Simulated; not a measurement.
## CeAg2Ge2: parallel and opposed starts

A self-consistent run ends on one state, which hangs on the start. Several orders of CeAg2Ge2 are therefore started and their energies compared.

Program: an electronic-structure code. Level of theory: PBE with U = 6 eV on Ce f; plane-wave spin-polarised DFT, collinear, default PAW files, self-consistent single point. Results are calculated unless marked as measured.

**Measured values to reproduce.**

For CeAg2Ge2, tetragonal ThCr2Si2-type (polycrystal, earlier work, 1.5 K), “Anisotropic magnetic properties of CeAg2Ge2 single crystal” (2006, arxiv:cond-mat/0611197) quotes earlier work: moment (ordered moment per Ce along [100]) 1.85 μB [literature value from a polycrystalline sample, for which a higher ordering temperature …].

In doubt: a part-filled 4f shell, where there is one, can sit in one of many states, so energies may not be the lowest and differences between runs may mislead.

**1. Starting point**

The structure is tetragonal, space group I4/mmm (No. 139). The conventional cell has a = 4.300 Å, b = 4.300 Å, c = 10.980 Å, α = 90.00°, β = 90.00°, γ = 90.00°. Nearest to Ce lie 8 Ge at 3.31 Å and 8 Ag at 3.49 Å. Nearest to Ag lie 4 Ge at 2.58 Å and 4 Ag at 3.04 Å and 4 Ce at 3.49 Å. Ge has 4 Ag at 2.58 Å and 1 Ge at 2.64 Å and 4 Ce at 3.31 Å nearest. Farther neighbours are not listed.

As a file:

```cif
data_structure
_symmetry_space_group_name_H-M 'I4/mmm'
_symmetry_Int_Tables_number 139
_cell_length_a 4.3000
_cell_length_b 4.3000
_cell_length_c 10.9800
_cell_angle_alpha 90.000
_cell_angle_beta 90.000
_cell_angle_gamma 90.000
_cell_volume 203.02
loop_
_atom_site_label
_atom_site_type_symbol
_atom_site_symmetry_multiplicity
_atom_site_Wyckoff_symbol
_atom_site_fract_x
_atom_site_fract_y
_atom_site_fract_z
_atom_site_occupancy
Ce1 Ce 2 a 0.00000 0.00000 0.00000 1
Ag1 Ag 4 d 0.00000 0.50000 0.25000 1
Ge1 Ge 4 e 0.00000 0.00000 0.38000 1
```

**2. Run 1 (ferro +)**

The density is converged from the given moments; the state reached depends on that start.

All moments start parallel, the simplest order.

input.yaml

```yaml
crystal:
  lattice:
    - [-2.15, 2.15, 5.49]
    - [2.15, -2.15, 5.49]
    - [2.15, 2.15, -5.49]
  atoms:
    - { symbol: Ce, position: [0.0, 0.0, 0.0], spin: 1.0 }
    - { symbol: Ag, position: [0.75, 0.25, 0.5] }
    - { symbol: Ag, position: [0.25, 0.75, 0.5] }
    - { symbol: Ge, position: [0.38, 0.38, 0.0] }
    - { symbol: Ge, position: [0.62, 0.62, 0.0] }
magnetization:
  spin_polarized: true
kpoints:
  mp_grid: { grid: [12, 12, 12] }
hamiltonian:
  xc: pbe
  hubbard: { sites: [{ species: Ce, l: f, u_eff: 6.0 }] }
scf:
  occupations: { method: fermi_dirac, width: 0.15 }
checkpoint:
  write: ground.run
  compress: false
  write_wavefunctions: false
  write_every: 100000
```

Run with:

```console
dft run input.yaml --threads 4 --pin off --max-ram 8192MiB --backend cpu --events-out ev --progress --plain --runs-dir out
```

Numbers of over 12 decimals in the logs are rounded to 6 here.

Output:

```text
basis.fft_grid_basis auto: the FFT boxes are laid along the combinations [[1, 0, 1], [0, 1, 1], [0, 0, 1]] of the cell's own vectors, 4.300, 4.300 and 6.276 Å long. The dense box has 30×30×45 points. Along the cell's own vectors, as sized, it would have 45×45×45, 2.25 times as many. Of the 16 symmetry operations that the crystal satisfies within crystal.symmetry.tolerance (time reversal apart; of a slab, those that k [...]
Ce: projections on atomic orbitals take those of the free atom [Kr 4d10] 4f1 5s2 5p6 5d1 6s2, of charge +0.00 (hamiltonian.pseudopotentials.projection_atoms); the dataset's partial waves leave at most 1.4e-5 of an orbital's norm unspanned inside its sphere
Ag: projections on atomic orbitals take those of the free atom [Ar 3d10] 4s2 4p6 4d10 5s1, of charge +0.00 (hamiltonian.pseudopotentials.projection_atoms); the dataset's partial waves leave at most 1.2e-5 of an orbital's norm unspanned inside its sphere
Ge: projections on atomic orbitals take those of the free atom [Ar] 3d10 4s2 4p2, of charge +0.00 (hamiltonian.pseudopotentials.projection_atoms); the dataset's partial waves leave at most 1.2e-6 of an orbital's norm unspanned inside its sphere
band count auto-derived: 49 (N_el = 78.0; filled up to band 39; 48 by the electrons, moments and atoms)
Engine: dft, aarch64-unknown-linux-gnu
Pseudopotentials: kind: paw
Pseudopotential: Ce, paw, valence charge 12, recommended cutoff 420 eV (normal), Ce.paw
Pseudopotential: Ag, paw, valence charge 19, recommended cutoff 420 eV (normal), Ag.paw
Pseudopotential: Ge, paw, valence charge 14, recommended cutoff 420 eV (normal), Ge.paw
Functional definition: PBE
  parameter kappa = 0.804
  parameter beta = 0.066725
  exchange = pbe_x(kappa = kappa, mu = beta*pi^2/3)
  correlation = pbe_c(beta = beta)
Crystal: 5 atoms, lattice volume = 101.510 Å³
Basis set: ecut = 420 eV, 1995 PW (Γ), FFT grids on a1+a3, a2+a3, a3
Bands: 55, of which v1, the nominal top of the filled ones, is band 39 counted from 1 (38 counted from 0)
Symmetry: 16 space group operations
Space group: I4/mmm (ITA 139), of the structure as read, at distance tolerance 4.7e-5 Å
Magnetic group: BNS 139.531 (UNI 1191), of the structure as read, at distance tolerance 4.7e-5 Å
k-points: 163 of 1728
Non-local potential: Ce, projectors of the file, l = 0: 3, l = 1: 2, l = 2: 2, l = 3: 3
Non-local potential: Ag, projectors of the file, l = 0: 3, l = 1: 2, l = 2: 2, l = 3: 1
Non-local potential: Ge, projectors of the file, l = 0: 2, l = 1: 2, l = 2: 3, l = 3: 1
PAW form: soft (Blöchl's): semilocal exchange-correlation on the pseudo side does not see the compensation charge
PAW one-centre angular grid: Ce, 590 points (default); XC on 64 Gauss nodes
PAW one-centre angular grid: Ag, 590 points (default); XC on 64 Gauss nodes
PAW one-centre angular grid: Ge, 590 points (default); XC on 64 Gauss nodes
Initial density: superposition of atomic densities (chi_scale 0.1, normalization cell, long waves kept (reshape's long-wave potential 0.00 eV rms))
Initial wavefunctions: pseudopotential atomic-orbital guess
Functional: x = pbe(κ = 0.804, μ = 0.219515), c = pbe(β = 0.066725)
SCF iter   1: F=—  HF=-30351.627581 eV  |F-HF|=—  |Δ(HF+E_count)|=         —  Δρ=7.79e-2 (↑5.33e-2 ↓7.79e-2)  dr2=1.93e1  dr2_m=5.53e-1  M=1.042 μB ∫|m|=1.079 μB  β_m=0.30  ethr=3.10e-3  ⟨swp⟩=5.5  Hψ=58643  notcnv=0  defer=199
preconditioner: auto → Kerker (q_TF=auto, 2.611 Å⁻¹)  [metal: Δε(μ)=0.006 eV  Ē_g=15.134 eV  σ=0.150 eV  W_gap=0.01  n_scr=32 (ndim 8)  ℏωp=28.5 eV  f_vac=0.001  D(μ)=1.86/eV (n_scr^D=10)]
spin=Collinear: Kerker preconditioning applied to the charge; magnetization (m = ρ↑ − ρ↓) channel mixes plain (no charge-response kernel on spin).
SCF iter   2: F=—  HF=-30348.999239 eV  |F-HF|=—  |Δ(HF+E_count)|=    2.63e0  Δρ=4.77e-2 (↑2.48e-2 ↓4.77e-2)  dr2=4.66e0  dr2_m=2.84e-1  M=1.025 μB ∫|m|=1.064 μB  β_m=0.42  ethr=3.10e-3  ⟨swp⟩=2.5  Hψ=30954  notcnv=0
SCF iter   3: F=—  HF=-30348.136671 eV  |F-HF|=—  |Δ(HF+E_count)|=   8.63e-1  Δρ=1.94e-2 (↑9.93e-3 ↓1.94e-2)  dr2=7.16e-1  dr2_m=5.15e-2  M=1.016 μB ∫|m|=1.060 μB  β_m=0.60  ethr=3.10e-3  ⟨swp⟩=2.8  Hψ=33067  notcnv=0
SCF iter   4: F=—  HF=-30347.987294 eV  |F-HF|=—  |Δ(HF+E_count)|=   1.49e-1  Δρ=3.27e-3 (↑2.83e-3 ↓3.27e-3)  dr2=4.87e-2  dr2_m=4.84e-4  M=1.014 μB ∫|m|=1.059 μB  β_m=0.80  ethr=9.18e-4  ⟨swp⟩=2.2  Hψ=35080  notcnv=0
SCF iter   5: F=—  HF=-30347.981928 eV  |F-HF|=—  |Δ(HF+E_count)|=   5.37e-3  Δρ=1.09e-3 (↑1.09e-3 ↓1.04e-3)  dr2=1.24e-2  dr2_m=8.25e-6  M=1.021 μB ∫|m|=1.064 μB  β_m=0.72  ethr=6.25e-5  ⟨swp⟩=2.1  Hψ=34726  notcnv=0
SCF iter   6: F=—  HF=-30347.979380 eV  |F-HF|=—  |Δ(HF+E_count)|=   2.55e-3  Δρ=6.55e-4 (↑6.55e-4 ↓6.27e-4)  dr2=4.46e-3  dr2_m=5.29e-6  M=1.023 μB ∫|m|=1.067 μB  β_m=0.73  ethr=1.60e-5  ⟨swp⟩=2.0  Hψ=27433  notcnv=0
SCF iter   7: F=—  HF=-30347.978725 eV  |F-HF|=—  |Δ(HF+E_count)|=   6.55e-4  Δρ=2.63e-4 (↑2.61e-4 ↓2.63e-4)  dr2=3.64e-4  dr2_m=5.14e-7  M=1.026 μB ∫|m|=1.069 μB  β_m=0.84  ethr=5.72e-6  ⟨swp⟩=2.0  Hψ=28705  notcnv=0
SCF iter   8: F=—  HF=-30347.978660 eV  |F-HF|=—  |Δ(HF+E_count)|=   6.53e-5  Δρ=7.63e-5 (↑7.63e-5 ↓7.51e-5)  dr2=1.67e-5  dr2_m=1.62e-7  M=1.026 μB ∫|m|=1.069 μB  β_m=0.92  ethr=4.67e-7  ⟨swp⟩=2.0  Hψ=29465  notcnv=0
Symmetry: 8 space group operations
k-points: 280 of 1728
Initial density: handed on by an earlier stage of this run
SCF iter   1: F=—  HF=-30347.980256 eV  |F-HF|=—  |Δ(HF+E_count)|=         —  Δρ=1.33e-2 (↑1.33e-2 ↓5.70e-4)  dr2=3.52e-2  dr2_m=4.41e-2  M=1.033 μB ∫|m|=1.092 μB  ethr=1.28e-6  ⟨swp⟩=7.0  Hψ=155720  notcnv=0  defer=403
preconditioner: auto → Kerker (q_TF=auto, 2.611 Å⁻¹)  [metal: Δε(μ)=0.007 eV  Ē_g=15.597 eV  σ=0.150 eV  W_gap=0.01  n_scr=32 (ndim 8)  ℏωp=28.5 eV  f_vac=0.001  D(μ)=1.31/eV (n_scr^D=2)]
spin=Collinear: Kerker preconditioning applied to the charge; magnetization (m = ρ↑ − ρ↓) channel mixes plain (no charge-response kernel on spin).
SCF iter   2: F=—  HF=-30347.986140 eV  |F-HF|=—  |Δ(HF+E_count)|=   5.88e-3  Δρ=7.36e-4 (↑2.57e-4 ↓7.36e-4)  dr2=3.16e-4  dr2_m=1.53e-4  M=1.035 μB ∫|m|=1.105 μB  β_m=0.30  ethr=1.28e-6  ⟨swp⟩=3.1  Hψ=81736  notcnv=0
SCF iter   3: F=—  HF=-30347.986227 eV  |F-HF|=—  |Δ(HF+E_count)|=   8.75e-5  Δρ=5.50e-4 (↑1.82e-4 ↓5.50e-4)  dr2=1.80e-4  dr2_m=8.55e-5  M=1.035 μB ∫|m|=1.106 μB  β_m=0.65  ethr=4.06e-7  ⟨swp⟩=1.4  Hψ=31236  notcnv=0
SCF iter   4: F=—  HF=-30347.986357 eV  |F-HF|=—  |Δ(HF+E_count)|=   1.30e-4  Δρ=7.59e-5 (↑4.14e-5 ↓7.59e-5)  dr2=1.31e-5  dr2_m=1.21e-6  M=1.035 μB ∫|m|=1.109 μB  β_m=0.60  ethr=2.31e-7  ⟨swp⟩=2.0  Hψ=49936  notcnv=0
SCF iter   5: F=—  HF=-30347.986355 eV  |F-HF|=—  |Δ(HF+E_count)|=   1.40e-6  Δρ=2.42e-5 (↑1.99e-5 ↓2.42e-5)  dr2=2.29e-6  dr2_m=7.74e-8  M=1.035 μB ∫|m|=1.110 μB  β_m=0.80  ethr=1.68e-8  ⟨swp⟩=2.0  Hψ=50054  notcnv=0
SCF iter   6: F=—  HF=-30347.986356 eV  |F-HF|=—  |Δ(HF+E_count)|=   6.44e-7  Δρ=8.63e-6 (↑8.63e-6 ↓7.60e-6)  dr2=2.59e-7  dr2_m=1.37e-8  M=1.035 μB ∫|m|=1.110 μB  β_m=0.86  ethr=2.94e-9  ⟨swp⟩=2.0  Hψ=47022  notcnv=0
SCF iter   7: F=—  HF=-30347.986356 eV  |F-HF|=—  |Δ(HF+E_count)|=   1.75e-7  Δρ=5.37e-6 (↑5.37e-6 ↓3.39e-6)  dr2=4.92e-8  dr2_m=6.75e-9  M=1.035 μB ∫|m|=1.110 μB  β_m=0.93  ethr=1.28e-10  ⟨swp⟩=4.4  Hψ=98370  notcnv=0
iter 8 did not close the SCF: its close was put off for a magnetic moment that had not settled (scf_convergence_deferred on its scf_iter line)
SCF iter   8: F=-30347.986356 eV  HF=-30347.986356 eV  |F-HF|=3.13e-8  |Δ(HF+E_count)|=   1.91e-7  Δρ=3.80e-6 (↑3.80e-6 ↓1.98e-6)  dr2=1.45e-8  dr2_m=3.47e-9  M=1.035 μB ∫|m|=1.110 μB  β_m=0.97  ethr=6.31e-11  ⟨swp⟩=3.9  Hψ=80743  notcnv=0
SCF iter   9: F=-30347.986357 eV  HF=-30347.986357 eV  |F-HF|=1.53e-8  |Δ(HF+E_count)|=   1.51e-7  Δρ=2.46e-6 (↑2.46e-6 ↓8.60e-7)  dr2=6.14e-9  dr2_m=1.51e-9  M=1.035 μB ∫|m|=1.110 μB  ethr=1.86e-11  ⟨swp⟩=1.7  Hψ=85790  notcnv=0
SCF 1 converged in 9 iterations: F = -30347.986357 eV  dr2 = 6.14e-9
  greatest PAW one-centre occupation: 1.001 electrons in one spin orbital (limit 2), on the Ag atom at site 2 (counted from 0), in its partial waves of l = 0
SCF converged after 17 iterations (8 of them in the search for the orbital order of the open f shells)
Magnetization: 1.0354 μB (39.5177 up, 38.4823 down)
Absolute magnetization: 1.0934 μB (∫|ρ↑−ρ↓|, with the PAW one-centre terms)
Spin contamination: 0.0820 ħ² per cell (⟨S²⟩ above its minimum at these occupations)
Per-site moments (μB) at R_I (Å): [(1.010543, 1.366930), (-0.00178247, 1.064535), (-0.00178247, 1.064535), (-0.00523024, 1.064535), (-0.00523024, 1.064535)]
Free energy (F): -30347.986357 eV
Harris-Foulkes:  -30347.986357 eV  (|F-HF|=1.53e-8)
Internal energy: -30347.887689 eV  (E = F + TS)
E sigma→0 (E₀):  -30347.937023 eV
Entropy (-TS):   -0.098668 eV (-19.734 meV/atom)
Fermi energy:    14.467634 eV
--- Per-component energies (eV) ---
  E_band       = -752.201029
  E_kinetic    = 1646.412984
  E_local      = -10823.715422  (includes V_loc(G=0)·N_el)
  E_nonlocal   = 955.055952
  E_hartree    = 4865.584744
  E_xc         = -745.609571
  E_vxc        = -849.031027  (∫ρ·V_xc dr)
  E_hubbard    = 0.175387  (on-site DFT+U / exact-exchange correction)
  E_vhub       = -2.807585  (the Hubbard potential's part of the band-sum identity)
  E_paw        = -17320.714906  (= ΣΔE_a)
  E_vpaw       = -1409.288394  (= ΣTr[D̂ρ^β])
  E_aug_tail   = 0.001313  (compensation charges beyond the density's cutoff)
  E_ewald      = -8925.078171
  E_smearing   = -0.098668  (= −TS)
  E_closure    = 0.000000  (closes the sum)
  Σ components = -30347.986357   (vs F -30347.986357, Δ=0.00e0)
--- Band table (eV; the first three rows and the last of 560) ---
  k-point 0 ↑: bands = [... 35 lower, 11.0982, 12.7804, 12.7899, 13.7247, 15.2798, 15.3161, 16.8362, 16.9809, ... 12 higher]
  k-point 1 ↑: bands = [... 35 lower, 11.0914, 12.6130, 12.8807, 13.5648, 14.4810, 15.6383, 17.0271, 17.2233, ... 12 higher]
  k-point 2 ↑: bands = [... 35 lower, 11.0724, 12.3254, 13.0241, 13.2883, 13.5827, 16.3298, 16.9276, 17.0898, ... 12 higher]
  k-point 279 ↓: bands = [... 35 lower, 13.0528, 13.6763, 14.1949, 15.2956, 16.0093, 16.1217, 16.6242, 16.8230, ... 12 higher]
Occupation matrices written to <dir>
```

It took 1.8 min on 4 threads of Arm Neoverse V2, shared host; peak memory 2.4 GiB.

Site moment by atom:

```csv
atom,site moment (μB)
Ce1,1.01
Ag2,0.00
Ag3,0.00
Ge4,-0.01
Ge5,-0.01
```

The run ends ferromagnetic, with moments up to 1.01 μB.

**3. Order 2, typed as antiferro q=(0,1/2,0) +−**

Wavevectors q are in fractions of the reciprocal vectors of the first cell as typed.

Now an order with opposed moments, at the same cutoff and smearing.

The shells start from the occupation matrices of the lowest run so far, in the hope that the orders share one orbital state.

The cell is doubled to 10 atoms to hold this order.

input.yaml

```yaml
crystal:
  lattice:
    - [-2.15, 2.15, 5.49]
    - [4.3, -4.3, 10.98]
    - [2.15, 2.15, -5.49]
  atoms:
    - { symbol: Ce, position: [0.0, 0.0, 0.0], spin: 1.0 }
    - { symbol: Ce, position: [0.0, 0.5, 0.0], spin: -1.0 }
    - { symbol: Ag, position: [0.75, 0.125, 0.5] }
    - { symbol: Ag, position: [0.75, 0.625, 0.5] }
    - { symbol: Ag, position: [0.25, 0.375, 0.5] }
    - { symbol: Ag, position: [0.25, 0.875, 0.5] }
    - { symbol: Ge, position: [0.38, 0.19, 0.0] }
    - { symbol: Ge, position: [0.38, 0.69, 0.0] }
    - { symbol: Ge, position: [0.62, 0.31, 0.0] }
    - { symbol: Ge, position: [0.62, 0.81, 0.0] }
magnetization:
  spin_polarized: true
kpoints:
  mp_grid: { grid: [12, 6, 12] }
hamiltonian:
  xc: pbe
  hubbard:
    occupation_matrices:
      a0_more:
        matrix:
          - [0.0035, 0.0, 0.0, 0.0, -0.0002, 0.0, 0.0]
          - [0.0, 0.3212, -0.3171, 0.0, 0.0, -0.2378, -0.2388]
          - [0.0, -0.3171, 0.3212, 0.0, 0.0, 0.2388, 0.2378]
          - [0.0, 0.0, 0.0, 0.0052, 0.0, 0.0, 0.0]
          - [-0.0002, 0.0, 0.0, 0.0, 0.0066, 0.0, 0.0]
          - [0.0, -0.2378, 0.2388, 0.0, 0.0, 0.1838, 0.1801]
          - [0.0, -0.2388, 0.2378, 0.0, 0.0, 0.1801, 0.1838]
      a0_less:
        matrix:
          - [0.0032, 0.0, 0.0, 0.0, 0.0, 0.0, 0.0]
          - [0.0, 0.0036, 0.0001, 0.0, 0.0, 0.0011, 0.0001]
          - [0.0, 0.0001, 0.0036, 0.0, 0.0, -0.0001, -0.0011]
          - [0.0, 0.0, 0.0, 0.0048, 0.0, 0.0, 0.0]
          - [0.0, 0.0, 0.0, 0.0, 0.0057, 0.0, 0.0]
          - [0.0, 0.0011, -0.0001, 0.0, 0.0, 0.0033, 0.0]
          - [0.0, 0.0001, -0.0011, 0.0, 0.0, 0.0, 0.0033]
    sites:
      - { site: 0, l: f, u_eff: 6.0, starting_ns: [{ spin: up, occupation_matrix: a0_more }, { spin: down, occupation_matrix: a0_less }] }
      - { site: 1, l: f, u_eff: 6.0, starting_ns: [{ spin: up, occupation_matrix: a0_less }, { spin: down, occupation_matrix: a0_more }] }
scf:
  occupations: { method: fermi_dirac, width: 0.15 }
  lower_state_search: "off"
checkpoint:
  write: ground.run
  compress: false
  write_wavefunctions: false
  write_every: 100000
```

Output:

```text
Warning: crystal.symmetry: narrowed to the stabiliser of the occupation matrices — unitary ops 4 → 2, anti-unitary 4 → 2; lowered by the specified shells (site 0, l: f), (site 1, l: f); largest admitted image defect 1.1e-16, smallest excluded 6.3e-1 — at a splitting's scale: the group the occupation matrices' own texture admits
Error: checkpoint.write: ground.run already holds an earlier run's record — point checkpoint.write elsewhere, resume that run or, if it is complete, take its recorded result, or move the directory away; unasked, a fresh run replaces only a completed run, and never one that it reads
`dft run` on that run's directory resumes the run, reports it if it is complete, or says why it cannot. `--resume` on an input does so where the record shows the same inputs, and else moves that run aside where it may
```

Elapsed: 0.65 s, on 4 threads; peak memory 0.29 GiB.

The program refused the input before any cycle.

The program's message: “Error: checkpoint.write: ground.run already holds an earlier run's record — point checkpoint.write elsewhere, resume that run or, if it is complete, take its recorded result, or move the directory awa …”

The program's reason: checkpoint.write: ground.run already holds an earlier run's record — point checkpoint.write elsewhere, resume that run or, if it is complete, take its recorded result, or move the directory away.

**4. Start 3: antiferro q=(0,0,1/2) +−**

The density is converged from the given moments; the state reached depends on that start.

To compare like with like, the orbital state of the lowest run so far is carried over.

This order needs a doubled cell of 10 atoms.

input.yaml, the sections that differ from step 3:

```yaml
crystal:
  lattice:
    - [-2.15, 2.15, 5.49]
    - [2.15, -2.15, 5.49]
    - [4.3, 4.3, -10.98]
  atoms:
    - { symbol: Ce, position: [0.0, 0.0, 0.0], spin: 1.0 }
    - { symbol: Ce, position: [0.0, 0.0, 0.5], spin: -1.0 }
    - { symbol: Ag, position: [0.75, 0.25, 0.25] }
    - { symbol: Ag, position: [0.75, 0.25, 0.75] }
    - { symbol: Ag, position: [0.25, 0.75, 0.25] }
    - { symbol: Ag, position: [0.25, 0.75, 0.75] }
    - { symbol: Ge, position: [0.38, 0.38, 0.0] }
    - { symbol: Ge, position: [0.38, 0.38, 0.5] }
    - { symbol: Ge, position: [0.62, 0.62, 0.0] }
    - { symbol: Ge, position: [0.62, 0.62, 0.5] }
kpoints:
  mp_grid: { grid: [12, 12, 6] }
# magnetization, hamiltonian, scf, checkpoint: as in step 3
```

Output:

```text
[...]
band count auto-derived: 97, from the close of a first SCF at 95 (N_el = 156.0; filled up to band 78; 95 by the electrons, moments and atoms)
[...]
Crystal: 10 atoms, lattice volume = 203.020 Å³
Basis set: ecut = 420 eV, 3969 PW (Γ)
Bands: 95, of which v1, the nominal top of the filled ones, is band 78 counted from 1 (77 counted from 0)
Symmetry: 8 space group operations
[...]
k-point 1 ↑: bands = [... 74 lower, 12.6323, 12.6385, 12.8820, 13.6408, 14.5071, 15.6533, 15.9114, 16.8481, ... 15 higher]
  k-point 2 ↑: bands = [... 74 lower, 12.8325, 13.0321, 13.1215, 13.3436, 13.6181, 16.3714, 16.4803, 16.7394, ... 15 higher]
  k-point 153 ↓: bands = [... 74 lower, 13.4162, 13.8033, 13.8909, 14.0344, 14.0442, 15.5834, 15.6777, 15.6792, ... 15 higher]
Occupation matrices written to <dir>
[key lines of the parts left out:]
SCF converged after 16 iterations (14 of them on 95 bands)
Magnetization: 0.0000 μB (78.0000 up, 78.0000 down)
Free energy (F): -60695.972875 eV
Fermi energy:    14.467057 eV
```

It took 1.9 min on 4 threads; peak memory 4.3 GiB.

Site moment by atom:

```csv
atom,site moment (μB)
Ce1,1.01
Ce2,-1.01
Ag3,0.00
Ag4,0.00
Ag5,0.00
Ag6,0.00
Ge7,0.00
Ge8,0.00
Ge9,0.00
Ge10,0.00
```

The run ends antiferromagnetic, with moments up to 1.01 μB.

[end of part 1 of 2]

[Logs and program files are shortened in this print: banners, set-up blocks, solver, clock and traceback lines can be left out without a mark of their own.]

[Logs are printed without paths, hosts, clocks, repeated set-up lines and the standing remarks that a program may print on its own settings, such as how far it seeks lower states.]

[Hosts, paths, dates, database ids (printed as entryN), source tags and the programs' standing remarks are cut or masked in the printed files.]

[Where a cell is said to come from a database of computed structures, the database is the Materials Project.]
